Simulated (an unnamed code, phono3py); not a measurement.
## Phonon transport in BaO (Fm-3m)

Aim: the lattice thermal conductivity of BaO against temperature, and which phonons carry it.

Measurements to reproduce:
- thermal conductivity 2.3 W/m/K near room temperature (given in “Combining the AFLOW GIBBS and Elastic Libraries to efficiently and robustly screen thermo-mechanical properties of solids”, 2017, arXiv:1611.05714)
- thermal conductivity 2.3 W/m/K near room temperature (given in “Predicting the lattice thermal conductivity of solids by solving the Boltzmann transport equation: AFLOW - AAPL an automated, accurate and efficient framework”, 2017, arXiv:1611.05481)

Method: DFT LDA, scalar-relativistic, plane waves, PAW, in the unnamed code.

The database entry behind the starting cell differs from later determinations by our own check (about 0.7 % short), so it need not match the best structure at ambient conditions.

## 1. Set-up

Symmetry: Fm-3m, No. 225, cubic system. Conventional cell: a = 5.500 Å, b = 5.500 Å, c = 5.500 Å, α = 90.00°, β = 90.00°, γ = 90.00°. Ba has 6 O at 2.75 Å nearest. Nearest to O lie 6 Ba at 2.75 Å. Farther neighbours and most contacts between anions are not listed.

## 2. Probe on a coarse mesh

Before spending time, one coarse run tells the gap and the pressure of the starting cell.

input.yaml reads:

```yaml
crystal:
  lattice:
    - [0.0, 2.75, 2.75]
    - [2.75, 0.0, 2.75]
    - [2.75, 2.75, 0.0]
  atoms:
    - { symbol: Ba, position: [0.0, 0.0, 0.0] }
    - { symbol: O, position: [0.5, 0.5, 0.5] }
kpoints:
  mp_grid: { grid: [6, 6, 6] }
hamiltonian:
  xc: lda
scf:
  occupations: { method: gaussian, width: 0.1 }
output:
  forces: true
  stress: true
  eigenvalues: true
```

Launch:

```bash
$ dft run input.yaml --threads 4 --pin off --max-ram 16384MiB --backend cpu --events-out ev --progress --plain --runs-dir out
```

Numbers of over 12 decimals in the logs are rounded to 6 here.

What it wrote:

```text
Engine: dft, aarch64-unknown-linux-gnu
Pseudopotentials: kind: paw
Pseudopotential: Ba, paw, valence charge 10, recommended cutoff 420 eV (normal), Ba.paw
Pseudopotential: O, paw, valence charge 6, recommended cutoff 420 eV (normal), O.paw
Functional definition: SPW92
  exchange = slater_x
  correlation = pw_c
Crystal: 2 atoms, lattice volume = 41.594 Å³
Basis set: ecut = 420 eV, 869 PW (Γ)
Bands: 12, of which v1, the nominal top of the filled ones, is band 8 counted from 1 (7 counted from 0)
Symmetry: 48 space group operations
Space group: Fm-3m (ITA 225), of the structure as read, at distance tolerance 3.5e-5 Å
k-points: 16 of 216
Non-local potential: Ba, projectors of the file, l = 0: 3, l = 1: 2, l = 2: 2, l = 3: 2
Non-local potential: O, projectors of the file, l = 0: 2, l = 1: 2, l = 2: 1
PAW form: soft (Blöchl's): semilocal exchange-correlation on the pseudo side does not see the compensation charge
PAW frozen core: Ba, regenerated for the run's functional, and the local potential with it (the file was generated under x = pbe(κ = 0.804, μ = 0.219515), c = pbe(β = 0.066725))
PAW frozen core: O, regenerated for the run's functional, and the local potential with it (the file was generated under x = pbe(κ = 0.804, μ = 0.219515), c = pbe(β = 0.066725))
PAW one-centre angular grid: Ba, 194 points (default); XC on 64 Gauss nodes
PAW one-centre angular grid: O, 110 points (default); XC on 64 Gauss nodes
Initial density: superposition of atomic densities (neutral atoms: chi_scale 0, normalization atom), corrected by the library's trained network
Initial wavefunctions: pseudopotential atomic-orbital guess
Functional: x = slater, c = lda
SCF iter   1: F=—  HF=-6337.609120 eV  |F-HF|=—  |Δ(HF+E_count)|=         —  Δρ=1.44e-2  dr2=9.47e-2  ethr=1.77e-3  ⟨swp⟩=7.6  Hψ=1506  notcnv=0
preconditioner: auto → none  [insulator: Δε(μ)=1.575 eV  Ē_g=13.089 eV  σ=0.100 eV  W_gap=1.00  n_scr=14 (ndim 8)  ℏωp=21.5 eV  f_vac=0.000  D(μ)=0.00/eV (n_scr^D=0)  ε∞_Penn≈3.7]
SCF iter   2: F=—  HF=-6337.588525 eV  |F-HF|=—  |Δ(HF+E_count)|=   2.06e-2  Δρ=3.08e-3  dr2=4.63e-3  ethr=5.92e-4  ⟨swp⟩=2.4  Hψ=408  notcnv=0
SCF iter   3: F=—  HF=-6337.587663 eV  |F-HF|=—  |Δ(HF+E_count)|=   8.63e-4  Δρ=7.92e-4  dr2=9.85e-5  ethr=2.89e-5  ⟨swp⟩=2.0  Hψ=229  notcnv=0
SCF iter   4: F=—  HF=-6337.587639 eV  |F-HF|=—  |Δ(HF+E_count)|=   2.33e-5  Δρ=1.69e-4  dr2=1.09e-5  ethr=6.16e-7  ⟨swp⟩=2.0  Hψ=245  notcnv=0
iter 5 did not close the SCF: its close was put off for the readings that it lacked (scf_convergence_deferred on its scf_iter line)
SCF iter   5: F=-6337.587637 eV  HF=-6337.587637 eV  |F-HF|=1.75e-8  |Δ(HF+E_count)|=   2.21e-6  Δρ=1.04e-5  dr2=2.82e-8  ethr=6.84e-8  ⟨swp⟩=2.0  Hψ=264  notcnv=0
SCF iter   6: F=-6337.587637 eV  HF=-6337.587637 eV  |F-HF|=9.96e-9  |Δ(HF+E_count)|=   1.06e-9  Δρ=5.14e-6  dr2=1.12e-8  ethr=1.76e-10  ⟨swp⟩=3.7  Hψ=964  notcnv=0
SCF 1 converged in 6 iterations: F = -6337.587637 eV  dr2 = 1.12e-8
  greatest PAW one-centre occupation: 0.956 electrons in one spin orbital (limit 2), on the Ba atom at site 0 (counted from 0), in its partial waves of l = 0
SCF converged after 6 iterations
Free energy (F): -6337.587637 eV
Harris-Foulkes:  -6337.587637 eV  (|F-HF|=9.96e-9)
Internal energy: -6337.587637 eV  (E = F + TS)
E sigma→0 (E₀):  -6337.587637 eV
Fermi energy:    9.400663 eV
--- Per-component energies (eV) ---
  E_band       = -15.473320
  E_kinetic    = 343.881364
  E_local      = -554.709128  (includes V_loc(G=0)·N_el)
  E_nonlocal   = 110.042551
  E_hartree    = 195.755654
  E_xc         = -241.179270
  E_vxc        = -231.392898  (∫ρ·V_xc dr)
  E_paw        = -5204.325702  (= ΣΔE_a)
  E_vpaw       = -74.806701  (= ΣTr[D̂ρ^β])
  E_aug_tail   = 0.002448  (compensation charges beyond the density's cutoff)
  E_ewald      = -987.434990
  E_core_change = 0.379437  (= ΣΔE_core)
  E_smearing   = -0.000000  (= −TS)
  E_closure    = -0.000000  (closes the sum)
  Σ components = -6337.587637   (vs F -6337.587637, Δ=0.00e0)
--- Forces (eV/Å), atoms counted from 1 ---
  atom   1  Ba     0.00000000    -0.00000000    -0.00000000
  atom   2  O      0.00000000     0.00000000     0.00000000
  max |Σ_I F_I| component: 3.54e-29 eV/Å
--- Stress (GPa, compression-positive) ---
       -2.866976      -0.000000       0.000000
        0.000000      -2.866976      -0.000000
        0.000000       0.000000      -2.866976
  P = ⅓ Tr σ = -2.8670 GPa (-28.670 kbar)
--- Band table (eV; the first three rows and the last of 16) ---
  k-point 0: bands = [... 4 lower, -1.6661, 7.9576, 7.9576, 7.9576, 11.9328, 13.1557, 13.1557, 13.1557]
  k-point 1: bands = [... 4 lower, -1.6991, 7.4282, 7.6471, 7.6471, 12.7356, 13.1369, 13.6307, 13.6307]
  k-point 2: bands = [... 4 lower, -1.7629, 6.6589, 7.1163, 7.1163, 12.9497, 14.8312, 14.8312, 15.1498]
  k-point 15: bands = [... 4 lower, -1.8767, 7.2945, 8.1854, 8.3532, 11.5864, 14.4357, 15.2944, 17.7579]
```

The job ended after 0.31 s (4 threads of Arm Neoverse V2, shared host; peak memory 0.27 GiB; 0.74 s of CPU time).

Reading the cycles: dr2 is the Hartree energy of the density residual (eV), the measure of convergence; HF is the Harris–Foulkes estimate of the energy, which meets the free energy F at convergence.

Numbers from this step:

| Quantity | Value |
| --- | --- |
| pressure | -2.867 GPa |
| gap on the k-mesh | 1.827 eV |
| volume per atom | 20.80 Å³ |

The start is under -2.9 GPa at this level and looks like an insulator or semiconductor on this mesh.

## 3. Finding the static equilibrium

Phonons are second derivatives about a minimum, so cell and atoms are relaxed first, inside the symmetry of the start.

input.yaml, the sections that differ from step 2:

```yaml
kpoints:
  mp_grid: { grid: [8, 8, 8] }
scf:
  occupations: { method: gaussian, width: 0.02 }
output:
  forces: true
  stress: true
  eigenvalues: true
  write_density: true
  write_potential: true
  elf: true
  volumetric_format: npy
relax:
  adjacent_minimum: "off"
  f_tol: 0.005
  max_steps: 80
  cell: { stress_tol: 0.05 }
# crystal, hamiltonian: as in step 2
```

What it wrote:

```text
[...]
Crystal: 2 atoms, lattice volume = 41.594 Å³
Basis set: ecut = 420 eV, 869 PW (Γ)
Bands: 12, of which v1, the nominal top of the filled ones, is band 8 counted from 1 (7 counted from 0)
Symmetry: 48 space group operations
[...]
k-points: 29 of 512
[...]
SCF iter   1: F=—  HF=-6337.609394 eV  |F-HF|=—  |Δ(HF+E_count)|=         —  Δρ=1.46e-2  dr2=9.67e-2  ethr=1.77e-3  ⟨swp⟩=8.8  Hψ=2938  notcnv=0
[...]
SCF iter   6: F=-6337.587885 eV  HF=-6337.587885 eV  |F-HF|=9.84e-9  |Δ(HF+E_count)|=   2.56e-8  Δρ=5.01e-6  dr2=1.10e-8  ethr=6.25e-10  ⟨swp⟩=8.4  Hψ=2197  notcnv=0
SCF 1 converged in 6 iterations: F = -6337.587885 eV  dr2 = 1.10e-8
[...]
relax step   1: F+E_penalty+E_count = -6337.58788527 eV  Δ(F+E_penalty+E_count) = +0.000e0 eV  max|allowed force component| = 2.064e-29 eV/Å  Δτ_max = 0.0000 Å  P = -2.868 GPa  Ω = 41.594 Å³  (6 SCF iters, dr2 threshold 1.00e-7 eV, accepted)
Crystal: 2 atoms, lattice volume = 37.250 Å³
Basis set: ecut = 420 eV, 725 PW (Γ)
[...]
iter 1 solved again at ethr=4.50e-5 eV; its pass at ethr=3.10e-3 eV (dr2=7.20e-3 eV) is discarded
[...]
SCF iter   6: F=-6337.545407 eV  HF=-6337.545407 eV  |F-HF|=5.46e-12  |Δ(HF+E_count)|=  1.60e-10  Δρ=1.89e-7  dr2=5.15e-12  ethr=6.52e-12  ⟨swp⟩=5.6  Hψ=1792  notcnv=0
SCF 2 converged in 6 iterations: F = -6337.545407 eV  dr2 = 5.15e-12
[...]
relax step   2: F+E_penalty+E_count = -6337.54540658 eV  Δ(F+E_penalty+E_count) = +4.248e-2 eV  max|allowed force component| = 6.541e-30 eV/Å  Δτ_max = 0.0000 Å  P = +7.859 GPa  Ω = 37.250 Å³  energy of the carried Pulay correction = +1.145e-2 eV  (6 SCF iters, dr2 threshold 2.00e-7 eV, rejected (line search))
Crystal: 2 atoms, lattice volume = 40.336 Å³
Basis set: ecut = 420 eV, 749 PW (Γ)
[...]
SCF iter   7: F=-6337.604002 eV  HF=-6337.604002 eV  |F-HF|=9.09e-13  |Δ(HF+E_count)|=    0.00e0  Δρ=4.95e-8  dr2=8.05e-13  ethr=1.00e-12  ⟨swp⟩=5.5  Hψ=1391  notcnv=0
SCF 3 converged in 7 iterations: F = -6337.604002 eV  dr2 = 8.05e-13
relax step   3: F+E_penalty+E_count = -6337.60400195 eV  Δ(F+E_penalty+E_count) = -1.612e-2 eV  max|allowed force component| = 8.645e-30 eV/Å  Δτ_max = 0.0000 Å  P = -0.360 GPa  Ω = 40.336 Å³  energy of the carried Pulay correction = +3.189e-3 eV  (7 SCF iters, accepted)
[...]
relax step   4: F+E_penalty+E_count = -6337.60463621 eV  Δ(F+E_penalty+E_count) = -6.343e-4 eV  max|allowed force component| = 7.083e-30 eV/Å  Δτ_max = 0.0000 Å  P = +0.021 GPa  Ω = 40.162 Å³  energy of the carried Pulay correction = +3.639e-3 eV  (6 SCF iters, dr2 threshold 2.00e-7 eV, accepted)
[...]
relax step   5: F+E_penalty+E_count = -6337.60146194 eV  Δ(F+E_penalty+E_count) = +3.174e-3 eV  max|allowed force component| = 8.940e-30 eV/Å  Δτ_max = 0.0000 Å  P = -0.108 GPa  Ω = 40.162 Å³  stress off target by 1.08e-1 GPa  SCF on the basis re-selected at this cell (its energy is not comparable with the rows above)  (6 SCF iters)
[...]
relax step   6: F+E_penalty+E_count = -6337.60160236 eV  Δ(F+E_penalty+E_count) = -1.404e-4 eV  max|allowed force component| = 1.379e-29 eV/Å  Δτ_max = 0.0000 Å  P = -0.004 GPa  Ω = 40.115 Å³  energy of the carried Pulay correction = +1.237e-4 eV  (6 SCF iters, accepted)
[...]
SCF iter   8: F=-6337.601580 eV  HF=-6337.601580 eV  |F-HF|=2.73e-12  |Δ(HF+E_count)|=    0.00e0  Δρ=1.05e-8  dr2=4.46e-14  ethr=1.00e-12  ⟨swp⟩=3.0  Hψ=1264  notcnv=0
SCF 7 converged in 8 iterations: F = -6337.601580 eV  dr2 = 4.46e-14
relax step   7: F+E_penalty+E_count = -6337.60157951 eV  Δ(F+E_penalty+E_count) = +2.284e-5 eV  max|allowed force component| = 1.494e-29 eV/Å  Δτ_max = 0.0000 Å  P = -0.006 GPa  Ω = 40.115 Å³  stress off target by 6.46e-3 GPa  SCF on the basis re-selected at this cell (its energy is not comparable with the rows above)  (8 SCF iters)
[...]
SCF converged after 8 iterations
Free energy (F): -6337.601580 eV
[...]
Internal energy: -6337.601580 eV  (E = F + TS)
E sigma→0 (E₀):  -6337.601580 eV
Fermi energy:    9.857302 eV
[...]
--- Stress (GPa, compression-positive) ---
       -0.006464      -0.000000      -0.000000
       -0.000000      -0.006464      -0.000000
       -0.000000      -0.000000      -0.006464
  P = ⅓ Tr σ = -0.0065 GPa (-0.065 kbar)
--- Band table (eV; the first three rows and the last of 29) ---
  k-point 0: bands = [... 4 lower, -1.0844, 8.3717, 8.3717, 8.3717, 12.6120, 13.6469, 13.6469, 13.6469]
  k-point 1: bands = [... 4 lower, -1.1050, 8.0343, 8.1710, 8.1710, 13.2287, 13.4451, 13.9282, 13.9282]
  k-point 2: bands = [... 4 lower, -1.1536, 7.4052, 7.7427, 7.7427, 13.2379, 14.7045, 14.7045, 14.8917]
  k-point 28: bands = [... 4 lower, -1.1424, 7.3782, 8.7447, 8.7447, 13.3937, 13.3937, 16.1633, 18.4343]
--- Relaxed structure (5 steps of the walk, 4 accepted, 2 SCFs on fresh bases) ---
  F+E_penalty+E_count = -6337.60157951 eV   max|allowed force component| = 1.494e-29 eV/Å   (the final SCF, on the basis selected at the relaxed cell)
  cell:  # Å, volume = 40.1147 Å³
    - [0, 2.717009, 2.717009]
    - [2.717009, 0, 2.717009]
    - [2.717009, 2.717009, 0]
  atoms:
    - { symbol: Ba, position: [0, 0, 0] }
    - { symbol: O, position: [0.5, 0.5, 0.5] }
```

Run time: 2.3 s. Hardware: 4 threads; peak memory 0.31 GiB; 7.4 s of CPU time.

The steps of the relaxation:

```csv
step,energy less that of the first step (eV),largest force component (eV/Å),pressure (GPa),volume (Å³)
1,0.0000,0.0000,-2.87,41.59
2,0.0425,0.0000,7.86,37.25
3,-0.0161,0.0000,-0.36,40.34
4,-0.0168,0.0000,0.02,40.16
5*,-0.0136,0.0000,-0.11,40.16
6,-0.0137,0.0000,0.00,40.11
7*,-0.0137,0.0000,-0.01,40.11
```

Relaxation steps marked * repeat the geometry before them on a plane-wave basis chosen anew for their cell, so energy and pressure can jump there. Relaxation step 2 was tried and not accepted.

The run keeps the 48 symmetry operations that it works with, so distortions that break them were not tested.

```csv
"conventional cell, symmetrised",before,after,change
a (Å),5.500,5.434,-1.2 %
b (Å),5.500,5.434,-1.2 %
c (Å),5.500,5.434,-1.2 %
volume (Å³/atom),20.80,20.06,-3.6 %
```

Final coordinates:

```xyz
2
Lattice="0.0000 2.7170 2.7170 2.7170 0.0000 2.7170 2.7170 2.7170 0.0000" Properties=species:S:1:pos:R:3 pbc="T T T"
Ba    0.0000    0.0000    0.0000
O     2.7170    2.7170    2.7170
```

This step gave:

| Quantity | Value |
| --- | --- |
| pressure | -0.006464 GPa |
| gap on the k-mesh | 1.685 eV |
| volume per atom | 20.06 Å³ |

Electrostatic potential energy in the ac plane of the conventional cell at fractional y = 0.000, with atoms of Ba and O within 0.2 Å of it. With pseudopotentials it is smooth inside the atoms' cores, unlike the true potential.

Values in eV, 15 rows by 15 columns, each cell a mean:
```
-33 -30 -17   2  11  10 -17 -32 -26  -1  12   8  -8 -25 -32
-27 -21  -7   6  12  13   6  -6  -1  12  13   9   0 -16 -25
 -9  -4   4   9  12  13  13  12  12  13  12  11   7   0  -8
  7   8  10  11  11  10   9   7   8   9  11  11  11   9   8
 12  13  13  12   9   4  -4  -9  -7   0   7  11  12  13  12
 -5   7  13  11   6  -8 -21 -26 -25 -15   0   9  13  12  -1
-31 -15  10  11   2 -17 -30 -33 -32 -25  -7   8  12  -1 -26
-34 -22   8  11   0 -19 -31 -34 -33 -26  -9   7  12  -6 -32
-22  -5  12  11   3 -14 -27 -31 -30 -21  -4   9  13   6 -17
  8  12  13  12   8  -2 -14 -19 -17  -8   4  10  13  13  10
 11  11  12  11  10   8   3   0   2   6   9  11  12  12  11
  1   4   8  10  11  12  11  11  11  11  12  11   9   6   2
-19 -13  -1   8  12  13  12   8  10  13  13  10   4  -7 -17
-31 -26 -13   4  11  12  -5 -22 -15   7  13   8  -4 -21 -30
-34 -31 -19   1  11   8 -22 -34 -31  -5  12   7  -9 -27 -33
```
Columns run along a (5.4 Å; values clipped at the 3rd and 97th percentile), rows up along c (5.4 Å), edges of the conventional cell, whose origin can differ from the input's. Atoms in or near the plane, at fractional coordinates: Ba at (0.00, 0.00), Ba at (0.50, 0.50), O at (0.50, 0.00), O at (0.00, 0.50).

Valence density in the ac plane of the conventional cell at fractional y = 0.000, with atoms of Ba and O within 0.2 Å of it. It is the smooth field of the valence electrons, not physical close to the nuclei.

Ten steps, logarithmic in the rise over the least value, from '0' (0.1 e/Å³) to '9' (6.8 e/Å³), each cell a mean:
```
465324899632565
665213576422456
543101333210245
321001232100022
331013455320123
653125666531246
974236655652369
985346635653379
864235666642358
542124566531134
321002343210012
432001232100123
654212454311355
665324687532466
366435899633564
```
Columns run along a (5.4 Å), rows up along c (5.4 Å), edges of the conventional cell, whose origin can differ from the input's. Atoms in or near the plane, at fractional coordinates: Ba at (0.00, 0.00), Ba at (0.50, 0.50), O at (0.50, 0.00), O at (0.00, 0.50).

ELF in the ac plane of the conventional cell at fractional y = 0.000, with atoms of Ba and O within 0.2 Å of it. It is the smooth field of the valence electrons, not physical close to the nuclei.

Ten even steps from '0' (0.04) to '9' (0.83), each cell a mean:
```
169527978942883
899316899731698
875102454310368
221001222100012
442015788630134
986139989961379
797259613982498
597259401882597
997249846972489
774127999951267
221002455310012
542001222100135
997214777621599
589427999842796
059527957942881
```
Columns run along a (5.4 Å), rows up along c (5.4 Å), edges of the conventional cell, whose origin can differ from the input's. Atoms in or near the plane, at fractional coordinates: Ba at (0.00, 0.00), Ba at (0.50, 0.50), O at (0.50, 0.00), O at (0.00, 0.50).

The relaxation ends with a pressure of -0.01 GPa.

## 4. Tight relaxation

The thresholds are tightened for a last relaxation ahead of the phonons, and where mesh or smearing change with them the cell follows.

input.yaml reads:

```yaml
crystal:
  lattice:
    - [0.0, 2.7170090064, 2.7170090064]
    - [2.7170090064, 0.0, 2.7170090064]
    - [2.7170090064, 2.7170090064, 0.0]
  atoms:
    - { symbol: Ba, position: [0.0, 0.0, 0.0] }
    - { symbol: O, position: [0.5, 0.5, 0.5] }
kpoints:
  mp_grid: { grid: [9, 9, 9] }
hamiltonian:
  xc: lda
scf:
  occupations: { method: fixed }
output:
  forces: true
  stress: true
  eigenvalues: true
relax:
  adjacent_minimum: "off"
  f_tol: 0.001
  max_steps: 60
  cell: { stress_tol: 0.01 }
```

What it wrote:

```text
[...]
Crystal: 2 atoms, lattice volume = 40.115 Å³
Basis set: ecut = 420 eV, 749 PW (Γ)
Bands: 12, of which v1, the nominal top of the filled ones, is band 8 counted from 1 (7 counted from 0)
Symmetry: 48 space group operations
[...]
k-points: 35 of 729
[...]
k-point 34: bands = [... 4 lower, -1.1641, 7.3916, 8.6161, 8.6924, 12.9381, 13.9963, 16.2477, 18.2098]
--- Relaxed structure (1 steps of the walk, 1 accepted, 1 SCFs on fresh bases) ---
[...]
cell:  # Å, volume = 40.1147 Å³
    - [0.0, 2.7170090064, 2.7170090064]
    - [2.7170090064, 0.0, 2.7170090064]
    - [2.7170090064, 2.7170090064, 0.0]
  atoms:
    - { symbol: Ba, position: [0.0, 0.0, 0.0] }
    - { symbol: O, position: [0.5, 0.5, 0.5] }
[key lines of the parts left out:]
SCF converged after 7 iterations
Free energy (F): -6337.601581 eV
Fermi energy:    8.977085 eV
P = ⅓ Tr σ = -0.0066 GPa (-0.066 kbar)
```

Wall time 0.81 s (4 threads); peak memory 0.3 GiB.

Little changed from the start: no atom moved by 0.005 Å and no cell edge by 0.1 %.

This step gave:

```
pressure          : -0.006598 GPa
gap on the k-mesh : 1.774 eV
```

The residual pressure is -0.0066 GPa, small enough for phonons.

(Part 1 of 3 ends here.)

[Logs are printed without paths, hosts, clocks, repeated set-up lines and the standing remarks that a program may print on its own settings, such as how far it seeks lower states.]

[Hosts, paths, dates, database ids (printed as entryN), source tags and the programs' standing remarks are cut or masked in the printed files.]

[A step with changed settings may run another functional than the one named; its input shows which.]
